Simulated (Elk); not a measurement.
# Optical spectrum of CdSe (Cadmoselite), level by level, part 2 of 2

Aim: to see which settings the spectrum of CdSe (Cadmoselite) depends on, and what each costs. The cell comes from an older database entry, whose edges can differ from later determinations, mostly by under a per cent.

Elk 11.2.3 (patched build); DFT, LDA, all-electron APW+lo, Dirac cores, scalar-relativistic bands, independent-particle optical response without local fields.

So far. Step 7 (Functional PBE): ε∞ goes from 15.7 to 9.35, at about the same cost with the bands' step included (this step alone took 2.5 s, against 2.5 s). Step 8 (Ground state with TB-mBJ): With TB-mBJ the gap on the mesh is 2.18 eV, against 0.43 eV in the first ground state.

The database entry behind the starting cell differs from later determinations by our own check (inner coordinate of an old entry), so it need not match the best structure at ambient conditions.

### Step 9. Functional TB-mBJ

The TB-mBJ potential is a meta-GGA potential fitted to gaps; it has no energy functional, so it serves for bands and spectra only.

This step: DFT, mBJ, all-electron APW+lo, Dirac cores, scalar-relativistic bands, independent-particle optical response without local fields (Elk 11.2.3 (patched build)).

elk.in reads:

```
tasks
  121

optcomp
  1 1
  3 3

xctype
  100 208 12

metagga
  .true.

nempty
  9

lorbcnd
  .true.

rgkmax
  7.0

swidth
  0.0055124

wplot
  400 100 0
  0.0 0.58799

sppath
  './'

avec
  8.125822335920 0.000000000000 0.000000000000
  -4.062911167960 7.037168569546 0.000000000000
  0.000000000000 0.000000000000 13.265877394873

atoms
  2
  'Cd.in'
  2
  0.666666666667 0.333333333333 0.500000000000   0.000 0.000 0.000
  0.333333333333 0.666666666667 0.000000000000   0.000 0.000 0.000
  'Se.in'
  2
  0.666666666667 0.333333333333 0.885000000000   0.000 0.000 0.000
  0.333333333333 0.666666666667 0.385000000000   0.000 0.000 0.000

ngridk
  9 9 4
```

The run is started by

```sh
$ OMP_NUM_THREADS=4 elk
```

Log:

```text
┌─────────────────────────────────┐
│ Elk code version 11.2.3 started │
└─────────────────────────────────┘

Info(readinput): parameters set by metagga option
 lmaxi : 2
 gmaxvr :    16.00000000
 nrmtscf :    3.000000000
 msmgmt : 4
 epspot :    1000000.000
 epsengy :   0.1000000000E-05
 rminall :   0.1000000000E-04

┌────────────────────┐
│ Current task : 121 │
└────────────────────┘
Info(checkmt): changed muffin-tin radius of species 1 (Cd) from   2.6000 to   2.5393
Info(checkmt): changed muffin-tin radius of species 2 (Se) from   2.4000 to   2.3440

Info(findsymcrys): atomic basis shift (lattice) :
  0.3333333333      0.6666666667      0.5000000000
See GEOMETRY.OUT for new atomic positions

Info(dielectric):
 dielectric tensor written to EPSILON_ij.OUT
 optical conductivity written to SIGMA_ij.OUT
 for components
  i = 1, j = 1
  i = 3, j = 3

┌──────────────────┐
│ Elk code stopped │
└──────────────────┘
```

The job ended after 2.7 s (4 threads of Arm Neoverse V2, shared host; peak memory 0.09 GiB).

Numbers from this step:

```
electronic dielectric constant ε∞, mean over x, y and z (by symmetry where fewer were run) : 5.081
```

TB-mBJ gaps from this build of Elk lie 0.1 to 0.25 eV off published all-electron values in test cases. The sum runs over mesh points 0.22 Å⁻¹ apart with no interpolation, so peaks are partly noise of the mesh and static values carry its error.

The Im ε, E ∥ x has structure finer than the step of the table below, so its rows give means over 0.5 eV, whole bins alone (the curve runs from 0 to 16.0 eV). Peaks (eV: height): base run 0.44: 12.0, 1.48: 3.13, 4.40: 9.18, 6.04: 9.64; functional TB-mBJ 5.40: 7.49, 6.92: 7.85.

The runs together, line E ∥ x. Table of Im ε, E ∥ x by photon energy; means over each step:

```csv
photon energy (eV),base run,functional TB-mBJ
0.5,7.19,0.0219
1.0,1.32,0.0495
1.5,2.57,0.100
2.0,2.17,0.386
2.5,4.02,0.567
3.0,4.48,1.14
3.5,6.70,1.81
4.0,7.19,2.47
4.5,8.30,4.37
5.0,6.46,5.21
5.5,6.88,7.05
6.0,8.70,5.77
6.5,6.84,6.34
7.0,6.42,7.32
7.5,5.48,6.30
8.0,3.51,6.40
8.5,2.59,4.57
9.0,2.35,3.08
9.5,1.73,2.67
10.0,1.50,2.22
10.5,1.46,1.60
11.0,1.43,1.30
11.5,1.00,1.28
12.0,0.833,1.31
12.5,0.851,1.10
13.0,0.784,0.784
13.5,0.851,0.926
14.0,0.843,0.829
14.5,0.707,0.767
15.0,0.677,0.816
15.5,0.653,0.692
```

ε∞ goes from 15.7 to 5.08, at 3.9 times the base run's time with the bands' step included (this step alone took 2.7 s, against 2.5 s).

### Step 10. RPA with local fields, TB-mBJ

This step: DFT, mBJ, all-electron APW+lo, Dirac cores, scalar-relativistic bands, RPA, optical limit (Elk 11.2.3 (patched build)).

elk.in: that of step 9 with these lines changed.

```diff
@@ -1,3 +1,9 @@
 tasks
-  121
+  320
+
+fxctype
+  1
+
+gmaxrf
+  2.0
```

The run is started by

```sh
$ OMP_NUM_THREADS=4 elk
```

Log:

```text
┌─────────────────────────────────┐
│ Elk code version 11.2.3 started │
└─────────────────────────────────┘

Info(readinput): parameters set by metagga option
 lmaxi : 2
 gmaxvr :    16.00000000
 nrmtscf :    3.000000000
 msmgmt : 4
 epspot :    1000000.000
 epsengy :   0.1000000000E-05
 rminall :   0.1000000000E-04

┌────────────────────┐
│ Current task : 320 │
└────────────────────┘
Info(checkmt): changed muffin-tin radius of species 1 (Cd) from   2.6000 to   2.5393
Info(checkmt): changed muffin-tin radius of species 2 (Se) from   2.4000 to   2.3440

Info(findsymcrys): atomic basis shift (lattice) :
  0.3333333333      0.6666666667      0.5000000000
See GEOMETRY.OUT for new atomic positions
```

Wall time 8.8 min (4 threads); peak memory 0.33 GiB.

The run was cut off at its time limit.

### Step 11. Bootstrap kernel, TB-mBJ

The bootstrap kernel takes its long-range strength from the dielectric function itself, with no typed parameter.

This step: DFT, mBJ, all-electron APW+lo, Dirac cores, scalar-relativistic bands, linear-response TDDFT with the bootstrap kernel, optical limit (Elk 11.2.3 (patched build)).

elk.in: that of step 10 with these lines changed.

```diff
@@ -4,3 +4,3 @@
 fxctype
-  1
+  210
```

The run is started by

```sh
$ OMP_NUM_THREADS=4 elk
```

Log:

```text
┌─────────────────────────────────┐
│ Elk code version 11.2.3 started │
└─────────────────────────────────┘

Info(readinput): parameters set by metagga option
 lmaxi : 2
 gmaxvr :    16.00000000
 nrmtscf :    3.000000000
 msmgmt : 4
 epspot :    1000000.000
 epsengy :   0.1000000000E-05
 rminall :   0.1000000000E-04

Info(elk): several copies of Elk may be running in this path
(this could be intentional, or result from a previous crash,
 or arise from an incorrect MPI compilation)

┌────────────────────┐
│ Current task : 320 │
└────────────────────┘
Info(checkmt): changed muffin-tin radius of species 1 (Cd) from   2.6000 to   2.5393
Info(checkmt): changed muffin-tin radius of species 2 (Se) from   2.4000 to   2.3440

Info(findsymcrys): atomic basis shift (lattice) :
  0.3333333333      0.6666666667      0.5000000000
See GEOMETRY.OUT for new atomic positions
```

Run time: 8.8 min. Hardware: 4 threads; peak memory 0.33 GiB.

The run was cut off at its time limit.

### Step 12. The ladder

Missteps, static runs and runs along another axis are left out of this table.

Times include the step that made the bands; memory is that of the last step alone.

Times are for 4 threads of Arm Neoverse V2, shared host. Results by setting:

```csv
no.,run,"electronic dielectric constant ε∞, mean over x, y and z (by symmetry where fewer were run)",time,memory (GiB)
1,independent particles,15.72,52 s,0.05
2,functional PBE,9.350,61 s,0.05
3,functional TB-mBJ,5.081,3.4 min,0.09
```

### Step 13. What came out

| Property | Result |
| --- | --- |
| electronic dielectric constant ε∞, mean over x, y and z (by symmetry where fewer were run) (independent particles) | 15.7 |

In words: ε∞ moves most in “functional TB-mBJ” (-68 %) and “functional PBE” (-41 %). On the mesh the gap is 0.43 eV and the least direct gap 0.43 eV. With PBE the gap on the mesh is 0.69 eV, against 0.43 eV in the first ground state. With TB-mBJ the gap on the mesh is 2.18 eV, against 0.43 eV in the first ground state. Across the runs of step 12 the electronic dielectric constant ε∞, mean over x, y and z (by symmetry where fewer were run) runs from 5.08 (functional TB-mBJ) to 15.7 (independent particles), while the wall time spans a factor of 3.9. Excitons and phonon-assisted transitions are missing, and so are local fields; LDA gaps are as a rule too small, which pulls the onset down and ε∞ up. In the base run the sum runs over mesh points 0.22 Å⁻¹ apart with no interpolation, so peaks are partly noise of the mesh; over so small a direct gap single mesh points weigh heavily, so ε∞, n and their changes from run to run can be far off. Besides steps told in other documents, this task had 4 steps that ran out of time; those not told in a step above aren't shown.

[Machine, clock and banner lines and Python warnings are left out of the logs.]

[Logs are printed without paths, hosts, clocks, repeated set-up lines and the standing remarks that a program may print on its own settings, such as how far it seeks lower states.]

[Hosts, paths, dates, database ids (printed as entryN), source tags and the programs' standing remarks are cut or masked in the printed files.]
